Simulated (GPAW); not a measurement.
## AgBr: what the settings do to the optical spectrum

Aim: to see which settings the spectrum of AgBr depends on, and what each costs. The cell comes from an older database entry, whose edges can differ from later determinations, mostly by under a per cent.

Calculated with GPAW 26.7.0; DFT, PBE, plane-wave PAW (GPAW data sets), scalar-relativistic, RPA, optical limit.

This is a report of a sequence of runs, with most program output left out.

The database entry behind the starting cell differs from later determinations by our own check (about 0.6 % short of the room-temperature cell), so it need not match the best structure at ambient conditions.

### Step 1. Set-up

Symmetry: Fm-3m, No. 225, cubic system. The conventional cell has a = 5.740 Å, b = 5.740 Å, c = 5.740 Å, α = 90.00°, β = 90.00°, γ = 90.00°. Nearest to Ag lie 6 Br at 2.87 Å. Nearest to Br lie 6 Ag at 2.87 Å. Farther neighbours and most contacts between anions are not listed.

As a file:

```cif
data_structure
_symmetry_space_group_name_H-M 'Fm-3m'
_symmetry_Int_Tables_number 225
_cell_length_a 5.7403
_cell_length_b 5.7403
_cell_length_c 5.7403
_cell_angle_alpha 90.000
_cell_angle_beta 90.000
_cell_angle_gamma 90.000
_cell_volume 189.15
loop_
_atom_site_label
_atom_site_type_symbol
_atom_site_symmetry_multiplicity
_atom_site_Wyckoff_symbol
_atom_site_fract_x
_atom_site_fract_y
_atom_site_fract_z
_atom_site_occupancy
Ag1 Ag 4 a 0.00000 0.00000 0.00000 1
Br1 Br 4 b 0.50000 0.00000 0.00000 1
```

### Step 2. Bands for the response

At the fixed density, many empty bands are solved on the mesh of the response, since the spectrum sums over them.

This step: DFT, PBE, plane-wave PAW (GPAW data sets), scalar-relativistic, bands at fixed density (GPAW 26.7.0).

Input file nscf.py:

```python
from ase.dft.bandgap import bandgap
from gpaw import GPAW, FermiDirac

calc = GPAW('gs.gpw').fixed_density(kpts={'size': (10, 10, 10), 'gamma': True}, nbands=32, convergence={'bands': 26},
                                    occupations=FermiDirac(0.001), txt='nscf.txt')
print('gap (eV)', bandgap(calc, output=None)[0])
print('direct gap (eV)', bandgap(calc, direct=True, output=None)[0])
calc.write('full.gpw', mode='all')
```

Run with:

```console
OMP_NUM_THREADS=1 python nscf.py
```

Wall time 14 s (1 thread of Arm Neoverse V2, shared host); peak memory 0.17 GiB.

This step gave:

- gap on the k-mesh: 0.6547 eV
- direct gap on the mesh: 2.615 eV

### Step 3. Dielectric function, RPA

Local fields let the induced charge screen the field inside the cell, which as a rule lowers ε, most along directions where the density is uneven.

This step: DFT, PBE, plane-wave PAW (GPAW data sets), scalar-relativistic, RPA, optical limit (GPAW 26.7.0).

Input file df.py:

```python
from gpaw.response.df import DielectricFunction

df = DielectricFunction('full.gpw', frequencies={'type': 'nonlinear', 'domega0': 0.03, 'omega2': 8},
                        ecut=50,
                        eta=0.2,
                        nbands=26,
                        txt='df.txt')
for direction in ['x']:
    df.get_dielectric_function(xc='RPA', direction=direction, filename=f'df_{direction}.csv')
```

Run with:

```console
OMP_NUM_THREADS=1 python df.py
```

Wall time 4.4 s (1 thread); peak memory 0.24 GiB.

Numbers from this step:

* electronic dielectric constant ε∞, mean over x, y and z (by symmetry where fewer were run): 5.707
* main peak of Im epsilon, first axis: 4.408 eV

Values under the direct gap are tails of Lorentzian lines. Im ε, E ∥ x against photon energy; read off at these points:

```tsv
photon energy (eV)	Im ε, E ∥ x
0.00	0
0.50	0.0400
1.00	0.0884
1.50	0.161
2.00	0.305
2.50	0.870
3.00	2.33
3.50	4.14
4.00	7.36
4.42	9.62
4.50	9.31
5.00	6.74
5.50	4.67
6.00	3.92
6.50	3.50
7.00	3.04
7.50	3.79
7.85	3.92
8.00	3.75
8.50	3.28
9.00	2.79
9.50	2.85
10.00	2.76
10.50	2.74
11.00	2.21
11.50	2.11
12.00	1.94
12.50	1.68
13.00	1.33
13.50	1.04
14.00	0.932
14.50	0.889
15.00	0.877
15.50	0.868
16.00	0.819
16.50	0.746
17.00	0.660
17.50	0.673
18.00	0.728
18.50	0.613
19.00	0.680
```

The Im ε, E ∥ x has its highest peak at 4.42 eV. 

### Step 4. Local-field cutoff, 20 eV

The size of the dielectric matrix is changed.

df.py: that of step 3 with these lines changed.

```diff
@@ -3,3 +3,3 @@
 df = DielectricFunction('full.gpw', frequencies={'type': 'nonlinear', 'domega0': 0.03, 'omega2': 8},
-                        ecut=50,
+                        ecut=20,
                         eta=0.2,
```

Run with:

```console
OMP_NUM_THREADS=1 python df.py
```

Wall time 4.2 s (1 thread); peak memory 0.22 GiB.

This step gave:

```
main peak of Im epsilon, first axis : 4.407 eV
```

The local-field cutoff is low, so local fields may not be converged.

The runs together. Table of Im ε by photon energy; read off at these points:

```tsv
photon energy (eV)	base run	local-field cutoff, 20 eV
0.0	0	0
1.0	0.0884	0.0885
2.0	0.305	0.305
3.0	2.33	2.35
4.0	7.36	7.32
4.4	9.61	9.54
5.0	6.74	6.68
6.0	3.92	3.92
7.0	3.04	3.06
7.8	3.90	3.93
8.0	3.75	3.78
9.0	2.79	2.80
10.0	2.76	2.76
11.0	2.21	2.22
12.0	1.94	1.95
13.0	1.33	1.34
14.0	0.932	0.942
15.0	0.877	0.891
16.0	0.819	0.829
17.0	0.660	0.669
18.0	0.728	0.744
19.0	0.680	0.693
```

ε∞ stays at 5.71 and the main peak stays at 4.41 eV, at about the same cost with the bands' step included (this step alone took 4.2 s, against 4.4 s).

### Step 5. Bootstrap kernel with scissors of 2 eV

The bootstrap kernel takes its long-range strength from the dielectric function itself, with no typed parameter.

This step: DFT, PBE, plane-wave PAW (GPAW data sets), scalar-relativistic, linear-response TDDFT with the bootstrap kernel, optical limit (GPAW 26.7.0).

Input file df.py:

```python
from gpaw.response.df import DielectricFunction

df = DielectricFunction('full.gpw', frequencies={'type': 'nonlinear', 'domega0': 0.03, 'omega2': 8},
                        ecut=50,
                        eta=0.2,
                        nbands=26,
                        eshift=2,
                        txt='df.txt')
for direction in ['x']:
    df.get_dielectric_function(xc='Bootstrap', direction=direction, filename=f'df_{direction}.csv')
```

Run with:

```console
OMP_NUM_THREADS=1 python df.py
```

Run time: 4.3 s. Hardware: 1 thread; peak memory 0.24 GiB.

This step gave:

| Property | Result |
| --- | --- |
| electronic dielectric constant ε∞, mean over x, y and z (by symmetry where fewer were run) | 5.242 |
| main peak of Im epsilon, first axis | 5.960 eV |

The runs together. The Im ε by photon energy; read off at these points:

```tsv
photon energy (eV)	base run	bootstrap kernel with scissors of 2 eV
0.0	0	0
1.0	0.0884	0.0393
2.0	0.305	0.0944
3.0	2.33	0.205
4.0	7.36	0.611
4.4	9.61	1.42
5.0	6.74	5.15
6.0	3.92	13.2
7.0	3.04	5.47
7.8	3.90	3.94
8.0	3.75	3.73
9.0	2.79	3.09
10.0	2.76	3.47
11.0	2.21	2.56
12.0	1.94	2.52
13.0	1.33	1.99
14.0	0.932	1.73
15.0	0.877	1.16
16.0	0.819	0.840
17.0	0.660	0.816
18.0	0.728	0.762
19.0	0.680	0.625
```

ε∞ goes from 5.71 to 5.24 and the main peak goes from 4.41 to 5.96 eV, at about the same cost with the bands' step included (this step alone took 4.3 s, against 4.4 s). Kernel and scissors change together here, so their effects are mixed.

### Step 6. ALDA kernel

The adiabatic LDA kernel adds short-range exchange and correlation to the response; in crystals it binds no excitons.

This step: DFT, PBE, plane-wave PAW (GPAW data sets), scalar-relativistic, linear-response TDDFT with the ALDA kernel, optical limit (GPAW 26.7.0).

Input file df.py:

```python
from gpaw.response.df import DielectricFunction

df = DielectricFunction('full.gpw', frequencies={'type': 'nonlinear', 'domega0': 0.03, 'omega2': 8},
                        ecut=50,
                        eta=0.2,
                        nbands=26,
                        txt='df.txt')
for direction in ['x']:
    df.get_dielectric_function(xc='ALDA', direction=direction, filename=f'df_{direction}.csv')
```

Run with:

```console
OMP_NUM_THREADS=1 python df.py
```

Run time: 5.5 s. Hardware: 1 thread; peak memory 0.51 GiB.

Read-outs, printed or worked out from the files:

```
electronic dielectric constant ε∞, mean over x, y and z (by symmetry where fewer were run) : 5.816
main peak of Im epsilon, first axis                                                        : 4.406 eV
```

The runs together. Im ε against photon energy; read off at these points:

```tsv
photon energy (eV)	base run	ALDA kernel
0.00	0	0
0.50	0.0400	0.0408
1.00	0.0884	0.0901
1.50	0.161	0.164
2.00	0.305	0.311
2.50	0.870	0.889
3.00	2.33	2.38
3.50	4.14	4.23
4.00	7.36	7.46
4.42	9.62	9.73
4.50	9.31	9.41
5.00	6.74	6.78
5.50	4.67	4.72
6.00	3.92	4.00
6.50	3.50	3.59
7.00	3.04	3.14
7.50	3.79	3.93
7.85	3.92	4.08
8.00	3.75	3.91
8.50	3.28	3.47
9.00	2.79	3.03
9.50	2.85	3.16
10.00	2.76	3.08
10.50	2.74	2.92
11.00	2.21	2.35
11.50	2.11	2.17
12.00	1.94	2.00
12.50	1.68	1.62
13.00	1.33	1.30
13.50	1.04	1.04
14.00	0.932	0.939
14.50	0.889	0.910
15.00	0.877	0.908
15.50	0.868	0.904
16.00	0.819	0.838
16.50	0.746	0.787
17.00	0.660	0.692
17.50	0.673	0.716
18.00	0.728	0.774
18.50	0.613	0.684
19.00	0.680	0.767
```

ε∞ goes from 5.71 to 5.82 and the main peak stays at 4.41 eV, at about the same cost with the bands' step included (this step alone took 5.5 s, against 4.4 s).

### Step 7. Fewer bands

The geometry of step 3 again, with the band count changed.

How many empty bands does the window need?

This step: DFT, PBE, plane-wave PAW (GPAW data sets), scalar-relativistic, RPA, optical limit (GPAW 26.7.0).

Input file df.py:

```python
from gpaw.response.df import DielectricFunction

df = DielectricFunction('full.gpw', frequencies={'type': 'nonlinear', 'domega0': 0.03, 'omega2': 8},
                        ecut=50,
                        eta=0.2,
                        nbands=16,
                        txt='df.txt')
for direction in ['x']:
    df.get_dielectric_function(xc='RPA', direction=direction, filename=f'df_{direction}.csv')
```

Run with:

```console
OMP_NUM_THREADS=1 python df.py
```

The job ended after 3.2 s (1 thread; peak memory 0.23 GiB).

Numbers from this step:

```
electronic dielectric constant ε∞, mean over x, y and z (by symmetry where fewer were run) : 5.468
main peak of Im epsilon, first axis                                                        : 4.409 eV
```

The runs together. The Im ε by photon energy; read off at these points:

```tsv
photon energy (eV)	base run	fewer bands
0.00	0	0
0.50	0.0400	0.0396
1.00	0.0884	0.0876
1.50	0.161	0.159
2.00	0.305	0.302
2.50	0.870	0.861
3.00	2.33	2.31
3.50	4.14	4.11
4.00	7.36	7.27
4.42	9.62	9.48
4.50	9.31	9.18
5.00	6.74	6.68
5.50	4.67	4.63
6.00	3.92	3.90
6.50	3.50	-
7.00	3.04	-
7.50	3.79	-
7.85	3.92	-
8.00	3.75	-
8.50	3.28	-
9.00	2.79	-
9.50	2.85	-
10.00	2.76	-
10.50	2.74	-
11.00	2.21	-
11.50	2.11	-
12.00	1.94	-
12.50	1.68	-
13.00	1.33	-
13.50	1.04	-
14.00	0.932	-
14.50	0.889	-
15.00	0.877	-
15.50	0.868	-
16.00	0.819	-
16.50	0.746	-
17.00	0.660	-
17.50	0.673	-
18.00	0.728	-
18.50	0.613	-
19.00	0.680	-
```

ε∞ goes from 5.71 to 5.47 and the main peak stays at 4.41 eV, at about the same cost with the bands' step included (this step alone took 3.2 s, against 4.4 s).

### Step 8. Coarser mesh, 6×6×6

The spectrum is a sum over the zone, so the mesh is the first thing to converge.

This step: DFT, PBE, plane-wave PAW (GPAW data sets), scalar-relativistic, bands at fixed density (GPAW 26.7.0).

nscf.py: that of step 2 with these lines changed.

```diff
@@ -3,3 +3,3 @@
 
-calc = GPAW('gs.gpw').fixed_density(kpts={'size': (10, 10, 10), 'gamma': True}, nbands=32, convergence={'bands': 26},
+calc = GPAW('gs.gpw').fixed_density(kpts={'size': (6, 6, 6), 'gamma': True}, nbands=32, convergence={'bands': 26},
                                     occupations=FermiDirac(0.001), txt='nscf.txt')
```

Run with:

```console
OMP_NUM_THREADS=1 python nscf.py
```

Run time: 6 s. Hardware: 1 thread; peak memory 0.15 GiB.

Against step 2 (now k-mesh 6×6×6), the gap on the k-mesh stays at 0.65 eV.

### Step 9. Dielectric function on the coarser mesh, 6×6×6

This step: DFT, PBE, plane-wave PAW (GPAW data sets), scalar-relativistic, RPA, optical limit (GPAW 26.7.0).

df.py: that of step 7 with these lines changed.

```diff
@@ -5,3 +5,3 @@
                         eta=0.2,
-                        nbands=16,
+                        nbands=26,
                         txt='df.txt')
```

Run with:

```console
OMP_NUM_THREADS=1 python df.py
```

It took 2.7 s on 1 thread; peak memory 0.23 GiB.

Numbers from this step:

| Quantity | Value |
| --- | --- |
| electronic dielectric constant ε∞, mean over x, y and z (by symmetry where fewer were run) | 5.860 |

The sum runs over mesh points 0.32 Å⁻¹ apart with no interpolation, so peaks are partly noise of the mesh, and static values can be far off.

The runs together. The Im ε by photon energy; read off at these points:

```tsv
photon energy (eV)	base run	dielectric function on the coarser mesh, 6×6×6
0.00	0	0
0.50	0.0400	0.0442
1.00	0.0884	0.0987
1.50	0.161	0.184
2.00	0.305	0.373
2.50	0.870	1.38
3.00	2.33	2.50
3.50	4.14	3.92
4.00	7.36	6.17
4.42	9.62	9.52
4.50	9.31	9.67
4.70	8.83	9.90
5.00	6.74	6.95
5.50	4.67	3.76
6.00	3.92	3.70
6.50	3.50	2.76
7.00	3.04	5.08
7.50	3.79	3.86
7.85	3.92	3.12
8.00	3.75	2.86
8.50	3.28	3.59
9.00	2.79	2.55
9.50	2.85	2.87
10.00	2.76	2.81
10.50	2.74	3.18
11.00	2.21	1.94
11.50	2.11	2.02
12.00	1.94	1.97
12.50	1.68	2.07
13.00	1.33	1.30
13.50	1.04	0.907
14.00	0.932	0.921
14.50	0.889	1.14
15.00	0.877	0.840
15.50	0.868	0.664
16.00	0.819	1.00
16.50	0.746	0.758
17.00	0.660	0.610
17.50	0.673	0.674
18.00	0.728	0.731
18.50	0.613	0.563
19.00	0.680	0.760
```

ε∞ goes from 5.71 to 5.86, in 47 % of the base run's time with the bands' step included (this step alone took 2.7 s, against 4.4 s).

### Step 10. The ladder

Times include the step that made the bands; memory is that of the last step alone.

Times are for 1 thread of Arm Neoverse V2, shared host. The series side by side:

```tsv
no.	run	electronic dielectric constant ε∞, mean over x, y and z (by symmetry where fewer were run)	time	memory (GiB)
1	dielectric function, RPA	5.707	19 s	0.24
2	local-field cutoff, 20 eV	5.707	18 s	0.22
3	bootstrap kernel with scissors of 2 eV	5.242	19 s	0.24
4	ALDA kernel	5.816	20 s	0.51
5	fewer bands	5.468	17 s	0.23
6	dielectric function on the coarser mesh, 6×6×6 (k not converged)	5.860	8.7 s	0.23
```

### Step 11. Results

```yaml
electronic_dielectric_constant_eps_infinity_mean_over_x_y_and_z_by_symmetry_where_fewer_were_run_rpa: 5.71
main_peak_of_im_epsilon_first_axis: 4.41 eV
```

What this shows: ε∞ moves most in “bootstrap kernel with scissors of 2 eV” (-8 %), “fewer bands” (-4 %) and “dielectric function on the coarser mesh, 6×6×6” (+3 %). It changes by under 1 % in “local-field cutoff, 20 eV”. On the mesh the gap is 0.65 eV and the least direct gap 2.61 eV, so on this mesh the band edges lie at different points. Across the runs of step 10 the electronic dielectric constant ε∞, mean over x, y and z (by symmetry where fewer were run) runs from 5.24 (bootstrap kernel with scissors of 2 eV) to 5.86 (dielectric function on the coarser mesh, 6×6×6 (k not converged)). In the base spectrum excitons and phonon-assisted transitions are missing; PBE gaps are as a rule too small, which pulls the onset down and ε∞ up. Long-range and bootstrap kernels model the attraction of electron and hole only roughly. The sum runs over mesh points, so small or evenly spaced maxima can still be ripples of the mesh. The curves end at 19 eV, about where the summed bands run out. In this version of GPAW the matrix elements of the optical limit are incomplete, which can lower ε − 1 by up to a tenth where first-row anions or d states rule, and shift it by more in d metals.

[Machine, clock and banner lines and Python warnings are left out of the logs.]

[Logs are printed without paths, hosts, clocks, repeated set-up lines and the standing remarks that a program may print on its own settings, such as how far it seeks lower states.]

[Hosts, paths, dates, database ids (printed as entryN), source tags and the programs' standing remarks are cut or masked in the printed files.]
